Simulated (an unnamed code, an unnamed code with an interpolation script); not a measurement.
**ZnCl2 (I-42d): what limits a Wannier interpolation of GW**

Wanted: errors and cost of interpolated bands of ZnCl2 (I-42d) under coarser or faulty settings.

Program: the unnamed code. Level of theory: maximally localised Wannier functions, LDA, plane waves, PAW; PAW set soft_1. Results are calculated unless marked as measured.

The database entry behind the starting cell has ideal inner coordinates that were not refined, so it need not match the best structure at ambient conditions.

## Step 1: Starting point

The structure is tetragonal, space group I-42d (No. 122). The conventional cell has a = 5.398 Å, b = 5.398 Å, c = 10.330 Å, α = 90.00°, β = 90.00°, γ = 90.00°. Nearest to Zn lie 4 Cl at 2.30 Å. Cl has 2 Zn at 2.30 Å nearest. Farther neighbours and most contacts between anions are not listed.

The cell and positions come from the Crystallography Open Database and are kept as given unless a step says otherwise.

## Step 2: Wannier model on 8×8×8

Localised functions give a small Hamiltonian that interpolates between mesh points at no cost.

input.yaml reads:

```yaml
crystal:
  lattice:
    - [-2.699, 2.699, 5.165]
    - [2.699, -2.699, 5.165]
    - [2.699, 2.699, -5.165]
  atoms:
    - { symbol: Zn, position: [0.0, 0.0, 0.0] }
    - { symbol: Zn, position: [0.75, 0.25, 0.5] }
    - { symbol: Cl, position: [0.375, 0.375, 0.5] }
    - { symbol: Cl, position: [0.625, 0.125, 0.0] }
    - { symbol: Cl, position: [0.875, 0.875, 0.5] }
    - { symbol: Cl, position: [0.125, 0.625, 0.0] }
kpoints:
  mp_grid: { grid: [4, 4, 4] }
hamiltonian:
  xc: lda
  pseudopotentials: { kind: paw, paw: { folder: soft_1 }, xc_functional: pbe }
scf:
  occupations: { method: fixed }
  n_extra_bands: 80
output:
  wannier:
    kmesh: [8, 8, 8]
    projections: [{ species: Cl, l: p, shell: 3 }, { species: Zn, l: s, shell: 4 }]
    minimise: true
    write_hr: true
    seedname: w
    conv_tol: 1.0e-06
    max_iter: 20000
    stability_check: false
    disentanglement:
      window: [-3.17, 9.22]
      frozen_window: [-3.17, 6.22]
      conv_tol: 1.0e-08
```

Started as:

```bash
> dft run input.yaml --threads 2 --pin off --max-ram 92160MiB --backend cuda --events-out ev --progress --plain --runs-dir out --devices 1 --max-vram 13GiB
```

Numbers of over 12 decimals in the logs are rounded to 6 here.

The program printed:

```text
scf.n_extra_bands = 80 over 26 filled bands (N_el = 52.0): the run solves 106 bands
GPUs: using 1 of 1 available (devices: 1).
Engine: dft, x86_64-unknown-linux-gnu
Pseudopotentials: kind: paw
Pseudopotential: Zn, paw, valence charge 12, recommended cutoff 420 eV (normal), soft_1/Zn.paw
Pseudopotential: Cl, paw, valence charge 7, recommended cutoff 420 eV (normal), soft_1/Cl.paw
Functional definition: SPW92
  exchange = slater_x
  correlation = pw_c
device memory: the entry about to start is reckoned to put 3.3 GiB on a device that reports 54.5 GiB free (of which the cap on the GPU budget leaves the run 13.0 GiB)
GPU FFT provider: cuFFT
GPU libraries: cuBLAS 13.8.2, cuFFT 12.4.0, cuSOLVER 12.3.4
Crystal: 6 atoms, lattice volume = 150.500 Å³
Basis set: ecut = 420 eV, 2945 PW (Γ)
Bands: 106, of which v1, the nominal top of the filled ones, is band 26 counted from 1 (25 counted from 0)
Symmetry: 8 space group operations
Space group: I-42d (ITA 122), of the structure as read, at distance tolerance 5.3e-5 Å
k-points: 13 of 64 (time reversal used)
Non-local potential: Zn, projectors of the file, l = 0: 2, l = 1: 2, l = 2: 3, l = 3: 1
Non-local potential: Cl, projectors of the file, l = 0: 2, l = 1: 2, l = 2: 1
PAW form: soft (Blöchl's): semilocal exchange-correlation on the pseudo side does not see the compensation charge
PAW frozen core: Zn, regenerated for the run's functional, and the local potential with it (the file was generated under x = pbe(κ = 0.804, μ = 0.219515), c = pbe(β = 0.066725))
PAW frozen core: Cl, regenerated for the run's functional, and the local potential with it (the file was generated under x = pbe(κ = 0.804, μ = 0.219515), c = pbe(β = 0.066725))
PAW one-centre angular grid: Zn, 590 points (default); XC on 64 Gauss nodes
PAW one-centre angular grid: Cl, 110 points (default); XC on 64 Gauss nodes
Initial density: superposition of atomic densities (chi_scale 0.1, normalization cell, long waves kept (reshape's long-wave potential 0.07 eV rms))
Initial wavefunctions: pseudopotential atomic-orbital guess
GPU buffer pool allocated for 91125 grid points (all kernels)
GPU transforms: local potential and band sums: pruned to the plane-wave sphere, on 45×45×45
Functional: x = slater, c = lda
SCF iter   1: F=—  HF=-10677.871509 eV  |F-HF|=—  |Δ(HF+E_count)|=         —  Δρ=8.00e-2  dr2=7.73e0  ethr=3.10e-3  ⟨swp⟩=4.1  Hψ=5204  notcnv=0  defer=1008
preconditioner: auto → Resta (q_TF=auto, 2.285 Å⁻¹)  ε∞=1.6  [insulator: Δε(μ)=3.211 eV  Ē_g=28.044 eV  n_scr=30 (ndim 8)  ℏωp=21.8 eV  f_vac=0.046  ε∞_Penn≈1.6]
SCF iter   2: F=—  HF=-10675.523627 eV  |F-HF|=—  |Δ(HF+E_count)|=    2.35e0  Δρ=2.11e-2  dr2=3.05e-1  ethr=3.10e-3  ⟨swp⟩=3.0  Hψ=1954  notcnv=0  defer=982
SCF iter   3: F=—  HF=-10675.213225 eV  |F-HF|=—  |Δ(HF+E_count)|=   3.10e-1  Δρ=9.39e-3  dr2=8.75e-2  ethr=5.87e-4  ⟨swp⟩=2.0  Hψ=1629  notcnv=0  defer=1013
SCF iter   4: F=—  HF=-10675.202952 eV  |F-HF|=—  |Δ(HF+E_count)|=   1.03e-2  Δρ=3.77e-3  dr2=6.98e-3  ethr=1.68e-4  ⟨swp⟩=2.0  Hψ=1898  notcnv=0  defer=1014
SCF iter   5: F=—  HF=-10675.211893 eV  |F-HF|=—  |Δ(HF+E_count)|=   8.94e-3  Δρ=1.84e-3  dr2=2.57e-3  ethr=1.34e-5  ⟨swp⟩=2.8  Hψ=732  notcnv=0  defer=1014
SCF iter   6: F=—  HF=-10675.213849 eV  |F-HF|=—  |Δ(HF+E_count)|=   1.96e-3  Δρ=3.03e-4  dr2=9.72e-5  ethr=4.94e-6  ⟨swp⟩=2.0  Hψ=719  notcnv=0  defer=1014
SCF iter   7: F=—  HF=-10675.213890 eV  |F-HF|=—  |Δ(HF+E_count)|=   4.17e-5  Δρ=1.46e-4  dr2=1.68e-5  ethr=1.87e-7  ⟨swp⟩=3.0  Hψ=684  notcnv=0  defer=971
SCF iter   8: F=—  HF=-10675.213886 eV  |F-HF|=—  |Δ(HF+E_count)|=   4.37e-6  Δρ=1.74e-5  dr2=2.83e-7  ethr=3.24e-8  ⟨swp⟩=2.6  Hψ=634  notcnv=0  defer=971
SCF iter   9: F=-10675.213886 eV  HF=-10675.213886 eV  |F-HF|=7.45e-9  |Δ(HF+E_count)|=   2.31e-8  Δρ=3.30e-6  dr2=9.89e-9  ethr=1.92e-10  ⟨swp⟩=13.8  Hψ=11703  notcnv=0
SCF 1 converged in 9 iterations: F = -10675.213886 eV  dr2 = 9.89e-9
[...]
device memory: the entry about to start is reckoned to put 3.9 GiB (of the 4.0 GiB reckoned in all, the device holds 0.1 GiB already) on a device that reports 54.5 GiB free (of which the cap on the GPU budget leaves the run 12.9 GiB)
NSCF: frozen V_eff on 13 k-points
[...]
device memory: the entry about to start is reckoned to put 3.0 GiB on a device that reports 54.5 GiB free (of which the cap on the GPU budget leaves the run 13.0 GiB)
NSCF: frozen V_eff on 62 k-points
the Wannier pass solved 62 of the 512 points of its mesh, and has the states at the others by symmetry: states obtained by the crystal's operations at points that were solved too leave a residual of 3.39e-13 eV (read by the count's bands and the next), within 8.33e-6 eV
SCF converged after 9 iterations
Free energy (F): -10675.213886 eV
Harris-Foulkes:  -10675.213886 eV  (|F-HF|=7.45e-9)
Internal energy: -10675.213886 eV  (E = F + TS)
E sigma→0 (E₀):  -10675.213886 eV
Fermi energy:    1.245071 eV
--- Per-component energies (eV) ---
  E_band       = -181.767798
  E_kinetic    = 899.930301
  E_local      = -5981.987890  (includes V_loc(G=0)·N_el)
  E_nonlocal   = 1781.538552
  E_hartree    = 2273.091053
  E_xc         = -576.327791
  E_vxc        = -561.999241  (∫ρ·V_xc dr)
  E_paw        = -6153.563228  (= ΣΔE_a)
  E_vpaw       = -865.437575  (= ΣTr[D̂ρ^β])
  E_aug_tail   = -0.000083  (compensation charges beyond the density's cutoff)
  E_ewald      = -2921.771055
  E_core_change = 3.876255  (= ΣΔE_core)
  E_smearing   = -0.000000  (= −TS)
  E_closure    = -0.000000  (closes the sum)
  Σ components = -10675.213886   (vs F -10675.213886, Δ=0.00e0)
--- Band table (eV; the first three rows and the last of 13) ---
  k-point 0: bands = [... 22 lower, 0.1782, 1.1841, 1.1841, 1.2451, 4.8208, 7.1710, 7.2334, 8.7886, ... 76 higher]
  k-point 1: bands = [... 22 lower, 0.4753, 0.6539, 0.8799, 1.0940, 5.7984, 7.0910, 8.1524, 8.6961, ... 76 higher]
  k-point 2: bands = [... 22 lower, 0.8018, 0.8018, 0.9457, 0.9457, 6.2772, 6.2772, 9.0860, 9.0860, ... 76 higher]
  k-point 12: bands = [... 22 lower, 0.3614, 0.3614, 0.7655, 0.7655, 6.4655, 6.4655, 7.1382, 7.1382, ... 76 higher]
Wannier search: line search 1 of at most 20000: gauge-dependent spread (as the search counts it) 0.9980240 Å², largest recent change 9.6e-2 Å² against conv_tol 1.0e-6 Å², 0 stops escaped
```

Run time: 16 s. Hardware: 1 × NVIDIA H100 80GB HBM3 (shared by 6 runs) with 2 threads of AMD EPYC 7R13 (Zen 3), shared host; peak memory 1.9 GiB.

This step gave:

```yaml
gauge_invariant_spread: 30.12 Å²
diagonal_spread: 0.02071 Å²
off_diagonal_spread: 0.8811 Å²
total_spread: 31.02 Å²
least_projectability: 0.5454
localisation_steps: 40
disentanglement_steps: 85
r_m_s_interpolation_error: 1.03e-4 eV
r_m_s_error_near_the_gap: 1.14e-4 eV
```

Near the gap the model misses directly solved bands by 0.1 meV r.m.s. and by 2 meV at most in the window tested. This tests the starting bands, not the corrections carried with them.

## Step 3: Wannier model on 4×4×4

Edit input.yaml of step 2 so:

```diff
@@ -22,3 +22,3 @@
   wannier:
-    kmesh: [8, 8, 8]
+    kmesh: [4, 4, 4]
     projections: [{ species: Cl, l: p, shell: 3 }, { species: Zn, l: s, shell: 4 }]
```

The program printed:

```text
[...]
GPUs: using 1 of 1 available (devices: 1).
[...]
GPU FFT provider: cuFFT
GPU libraries: cuBLAS 13.8.2, cuFFT 12.4.0, cuSOLVER 12.3.4
Crystal: 6 atoms, lattice volume = 150.500 Å³
Basis set: ecut = 420 eV, 2945 PW (Γ)
Bands: 106, of which v1, the nominal top of the filled ones, is band 26 counted from 1 (25 counted from 0)
Symmetry: 8 space group operations
[...]
k-points: 13 of 64 (time reversal used)
[...]
GPU buffer pool allocated for 91125 grid points (all kernels)
[...]
SCF iter   1: F=—  HF=-10677.871509 eV  |F-HF|=—  |Δ(HF+E_count)|=         —  Δρ=8.00e-2  dr2=7.73e0  ethr=3.10e-3  ⟨swp⟩=4.1  Hψ=5204  notcnv=0  defer=1008
[...]
SCF iter   9: F=-10675.213886 eV  HF=-10675.213886 eV  |F-HF|=7.45e-9  |Δ(HF+E_count)|=   2.31e-8  Δρ=3.30e-6  dr2=9.89e-9  ethr=1.92e-10  ⟨swp⟩=13.8  Hψ=11703  notcnv=0
SCF 1 converged in 9 iterations: F = -10675.213886 eV  dr2 = 9.89e-9
[...]
NSCF: frozen V_eff on 13 k-points
[...]
SCF converged after 9 iterations
Free energy (F): -10675.213886 eV
[...]
Internal energy: -10675.213886 eV  (E = F + TS)
E sigma→0 (E₀):  -10675.213886 eV
Fermi energy:    1.245071 eV
[...]
--- Band table (eV; the first three rows and the last of 13) ---
  k-point 0: bands = [... 22 lower, 0.1782, 1.1841, 1.1841, 1.2451, 4.8208, 7.1710, 7.2334, 8.7886, ... 76 higher]
  k-point 1: bands = [... 22 lower, 0.4753, 0.6539, 0.8799, 1.0940, 5.7984, 7.0910, 8.1524, 8.6961, ... 76 higher]
  k-point 2: bands = [... 22 lower, 0.8018, 0.8018, 0.9457, 0.9457, 6.2772, 6.2772, 9.0860, 9.0860, ... 76 higher]
  k-point 12: bands = [... 22 lower, 0.3614, 0.3614, 0.7655, 0.7655, 6.4655, 6.4655, 7.1382, 7.1382, ... 76 higher]
[...]
```

Wall time 5.8 s (1 × NVIDIA H100 80GB HBM3 (shared by 6 runs) with 2 threads); peak memory 1 GiB; 6.4 s of CPU time.

Numbers from this step:

- gauge-invariant spread: 28.15 Å²
- diagonal spread: 0.01286 Å²
- off-diagonal spread: 0.9826 Å²
- total spread: 29.14 Å²
- least projectability: 0.5454
- localisation steps: 19
- disentanglement steps: 33
- r.m.s. interpolation error: 0.001576 eV
- r.m.s. error near the gap: 0.001615 eV

Near the gap the model misses directly solved bands by 1.6 meV r.m.s. and by 28 meV at most in the window tested. This tests the starting bands, not the corrections carried with them.

Frozen up to 4.98 eV; above it the model need not follow the bands. The electronic bands at the labelled points (eV, zero at the valence-band top; v1 is the highest filled band, c1 the lowest empty one):

```
     point     v4     v3     v2     v1    c1    c2
         Γ  -1.07  -0.06  -0.06   0.00  3.58  5.93
   halfway  -0.77  -0.59  -0.37  -0.15  4.55  5.87
         X  -0.44  -0.44  -0.30  -0.30  5.06  5.06
   halfway  -0.44  -0.44  -0.35  -0.35  5.07  5.07
         P  -0.41  -0.41  -0.41  -0.41  5.08  5.08
   halfway  -0.61  -0.54  -0.44  -0.34  5.00  5.60
         N  -0.72  -0.62  -0.46  -0.32  5.14  5.99
   halfway  -0.88  -0.63  -0.24  -0.12  4.32  6.02
         Γ  -1.07  -0.06  -0.06   0.00  3.58  5.93
   halfway  -0.99  -0.49  -0.24  -0.24  4.25  5.75
         M  -0.88  -0.88  -0.48  -0.48  5.24  5.24
   halfway  -0.96  -0.63  -0.55  -0.39  5.28  5.40
         S  -0.90  -0.66  -0.44  -0.28  5.30  5.76
jump to S0  -0.90  -0.66  -0.44  -0.28  5.30  5.76
   halfway  -0.83  -0.62  -0.30  -0.22  4.50  6.08
         Γ  -1.07  -0.06  -0.06   0.00  3.58  5.93
 jump to X  -0.44  -0.44  -0.30  -0.30  5.06  5.06
   halfway  -0.45  -0.45  -0.32  -0.32  5.10  5.10
         R  -0.49  -0.49  -0.36  -0.36  5.20  5.20
 jump to G  -0.49  -0.49  -0.36  -0.36  5.20  5.20
   halfway  -0.68  -0.68  -0.45  -0.45  5.37  5.37
         M  -0.88  -0.88  -0.48  -0.48  5.24  5.24
```

The same for Kohn-Sham, solved directly:

```
point     v4     v3     v2     v1    c1    c2
    Γ  -1.07  -0.06  -0.06   0.00  3.58  5.93
    X  -0.44  -0.44  -0.30  -0.30  5.03  5.03
    P  -0.41  -0.41  -0.41  -0.41  5.08  5.08
    N  -0.72  -0.62  -0.46  -0.32  5.14  5.92
    Γ  -1.07  -0.06  -0.06   0.00  3.58  5.93
    M  -0.88  -0.88  -0.48  -0.48  5.22  5.22
    S  -0.90  -0.66  -0.44  -0.28  5.25  5.75
   S0  -0.90  -0.66  -0.44  -0.28  5.25  5.75
    Γ  -1.07  -0.06  -0.06   0.00  3.58  5.93
    X  -0.44  -0.44  -0.30  -0.30  5.03  5.03
    R  -0.49  -0.49  -0.36  -0.36  5.16  5.16
    G  -0.49  -0.49  -0.36  -0.36  5.16  5.16
    M  -0.88  -0.88  -0.48  -0.48  5.22  5.22
```

## Step 4: A faulty Wannier input

Edit input.yaml of step 3 so:

```diff
@@ -31,4 +31,4 @@
     disentanglement:
-      window: [-3.17, 9.22]
-      frozen_window: [-3.17, 6.22]
+      window: [-4.41, 7.98]
+      frozen_window: [-4.41, 4.98]
       conv_tol: 1.0e-08
```

The program printed:

```text
scf.n_extra_bands = 80 over 26 filled bands (N_el = 52.0): the run solves 106 bands
GPUs: using 1 of 1 available (devices: 1).
Engine: dft, x86_64-unknown-linux-gnu
Pseudopotentials: kind: paw
Pseudopotential: Zn, paw, valence charge 12, recommended cutoff 420 eV (normal), soft_1/Zn.paw
Pseudopotential: Cl, paw, valence charge 7, recommended cutoff 420 eV (normal), soft_1/Cl.paw
Functional definition: SPW92
  exchange = slater_x
  correlation = pw_c
device memory: the entry about to start is reckoned to put 3.3 GiB on a device that reports 60.2 GiB free (of which the cap on the GPU budget leaves the run 13.0 GiB)
GPU FFT provider: cuFFT
GPU libraries: cuBLAS 13.8.2, cuFFT 12.4.0, cuSOLVER 12.3.4
Crystal: 6 atoms, lattice volume = 150.500 Å³
Basis set: ecut = 420 eV, 2945 PW (Γ)
Bands: 106, of which v1, the nominal top of the filled ones, is band 26 counted from 1 (25 counted from 0)
Symmetry: 8 space group operations
Space group: I-42d (ITA 122), of the structure as read, at distance tolerance 5.3e-5 Å
k-points: 13 of 64 (time reversal used)
Non-local potential: Zn, projectors of the file, l = 0: 2, l = 1: 2, l = 2: 3, l = 3: 1
Non-local potential: Cl, projectors of the file, l = 0: 2, l = 1: 2, l = 2: 1
PAW form: soft (Blöchl's): semilocal exchange-correlation on the pseudo side does not see the compensation charge
PAW frozen core: Zn, regenerated for the run's functional, and the local potential with it (the file was generated under x = pbe(κ = 0.804, μ = 0.219515), c = pbe(β = 0.066725))
[...]
NSCF: frozen V_eff on 16 k-points
the Wannier pass solved 16 of the 64 points of its mesh, and has the states at the others by symmetry: states obtained by the crystal's operations at points that were solved too leave a residual of 5.40e-13 eV (read by the count's bands and the next), within 8.33e-6 eV
SCF converged after 9 iterations
Free energy (F): -10675.213886 eV
Harris-Foulkes:  -10675.213886 eV  (|F-HF|=7.45e-9)
Internal energy: -10675.213886 eV  (E = F + TS)
E sigma→0 (E₀):  -10675.213886 eV
Fermi energy:    1.245071 eV
--- Per-component energies (eV) ---
  E_band       = -181.767798
  E_kinetic    = 899.930301
  E_local      = -5981.987890  (includes V_loc(G=0)·N_el)
  E_nonlocal   = 1781.538552
  E_hartree    = 2273.091053
  E_xc         = -576.327791
  E_vxc        = -561.999241  (∫ρ·V_xc dr)
  E_paw        = -6153.563228  (= ΣΔE_a)
  E_vpaw       = -865.437575  (= ΣTr[D̂ρ^β])
  E_aug_tail   = -0.000083  (compensation charges beyond the density's cutoff)
  E_ewald      = -2921.771055
  E_core_change = 3.876255  (= ΣΔE_core)
  E_smearing   = -0.000000  (= −TS)
  E_closure    = -0.000000  (closes the sum)
  Σ components = -10675.213886   (vs F -10675.213886, Δ=0.00e0)
--- Band table (eV; the first three rows and the last of 13) ---
  k-point 0: bands = [... 22 lower, 0.1782, 1.1841, 1.1841, 1.2451, 4.8208, 7.1710, 7.2334, 8.7886, ... 76 higher]
  k-point 1: bands = [... 22 lower, 0.4753, 0.6539, 0.8799, 1.0940, 5.7984, 7.0910, 8.1524, 8.6961, ... 76 higher]
  k-point 2: bands = [... 22 lower, 0.8018, 0.8018, 0.9457, 0.9457, 6.2772, 6.2772, 9.0860, 9.0860, ... 76 higher]
  k-point 12: bands = [... 22 lower, 0.3614, 0.3614, 0.7655, 0.7655, 6.4655, 6.4655, 7.1382, 7.1382, ... 76 higher]
WARN: one of the run's output files is refused, and neither it nor the files that depend on it are written in full: <dir> frozen window holds 23 > num_wann = 14 bands at ik = 0 (ik counts from 0, the k-points of the .win, .mmn and .eig files from 1)
```

Wall time 4.5 s (1 × NVIDIA H100 80GB HBM3 (shared by 6 runs) with 2 threads); peak memory 1.1 GiB.

The run ended with an error after its SCF cycle had converged; no result of it is taken.

The fault put into this input: windows typed from the Fermi level.

## Step 5: G0W0: 4×4×4 mesh, 627 empty bands, screening to 150 eV, PAW set soft_1 files

Now the one-shot GW correction: screening in the RPA, then the self-energy of the levels asked for.

This step: G0W0 on LDA, plane waves, PAW; PAW set soft_1.

input.yaml, the sections that differ from step 4:

```yaml
scf:
  occupations: { method: fixed }
gw:
  n_empty_bands: 627
  ecut_chi: 150.0
  qp_bands: [v12, c1]
  screening: { model: contour_deformation }
# crystal, kpoints, hamiltonian: as in step 4
# output: removed
```

The program printed:

```text
GPUs: using 1 of 1 available (devices: 1).
[...]
GPU FFT provider: cuFFT
GPU libraries: cuBLAS 13.8.2, cuFFT 12.4.0, cuSOLVER 12.3.4
Crystal: 6 atoms, lattice volume = 150.500 Å³
Basis set: ecut = 420 eV, 2945 PW (Γ)
Bands: 32, of which v1, the nominal top of the filled ones, is band 26 counted from 1 (25 counted from 0)
Symmetry: 8 space group operations
[...]
k-points: 13 of 64 (time reversal used)
[...]
0    22      0.1782   -21.0653     2.9990   -16.5853  0.7639    -1.3417    -1.3028  root
[...]
12    24      0.3614   -22.8810     2.9769   -18.4803  0.7685    -1.0946    -1.0624  root
    12    25      0.7655   -22.0890     3.0284   -17.5596  0.7672    -0.7726    -0.7353  root
    12    26      0.7655   -22.0890     3.0284   -17.5596  0.7672    -0.7726    -0.7353  root
    12    27      6.4655    -9.8648    -4.0624   -15.2765  0.8081     7.8348     7.8147  root
[key lines of the parts left out:]
SCF converged after 9 iterations
Free energy (F): -10675.213886 eV
Fermi energy:    1.245062 eV
```

Wall time 57 s (1 × NVIDIA H100 80GB HBM3 (shared by 6 runs) with 2 threads); peak memory 1.9 GiB.

The G0W0 gap on the mesh is 6.093 eV.

## Step 6: G0W0: 2×2×2 mesh, 627 empty bands, screening to 150 eV, PAW set soft_1 files

Edit input.yaml of step 5 so:

```diff
@@ -13,3 +13,3 @@
 kpoints:
-  mp_grid: { grid: [4, 4, 4] }
+  mp_grid: { grid: [2, 2, 2] }
 hamiltonian:
```

The program printed:

```text
GPUs: using 1 of 1 available (devices: 1).
[...]
GPU FFT provider: cuFFT
GPU libraries: cuBLAS 13.8.2, cuFFT 12.4.0, cuSOLVER 12.3.4
Crystal: 6 atoms, lattice volume = 150.500 Å³
Basis set: ecut = 420 eV, 2945 PW (Γ)
Bands: 32, of which v1, the nominal top of the filled ones, is band 26 counted from 1 (25 counted from 0)
Symmetry: 8 space group operations
[...]
k-points: 4 of 8
[...]
0    22      0.1830   -21.1262     3.0833   -16.5832  0.7598    -1.3190    -1.2767  root
[...]
3    24      0.3658   -22.9554     3.0752   -18.4751  0.7639    -1.0751    -1.0393  root
     3    25      0.7707   -22.1581     3.1212   -17.5562  0.7628    -0.7509    -0.7100  root
     3    26      0.7707   -22.1581     3.1212   -17.5562  0.7628    -0.7509    -0.7100  root
     3    27      6.4681    -9.7947    -4.1659   -15.2765  0.8017     7.8075     7.7839  root
[key lines of the parts left out:]
SCF converged after 9 iterations
Free energy (F): -10675.192210 eV
Fermi energy:    1.250391 eV
```

It took 14 s on 1 × NVIDIA H100 80GB HBM3 (shared by 6 runs) with 2 threads; peak memory 1.4 GiB; 16 s of CPU time.

The G0W0 gap on the mesh is 6.069 eV.

(Continued in part 2 of 2.)

[Paths, hosts, dates, memory and timing lines, banners, echoed tables and standing remarks are left out of the program output.]

[Logs are printed without paths, hosts, clocks, repeated set-up lines and the standing remarks that a program may print on its own settings, such as how far it seeks lower states.]

[Runs of the session that timed out or met a known fault of the program may be left out.]

[Hosts, paths, dates, database ids (printed as entryN), source tags and the programs' standing remarks are cut or masked in the printed files.]
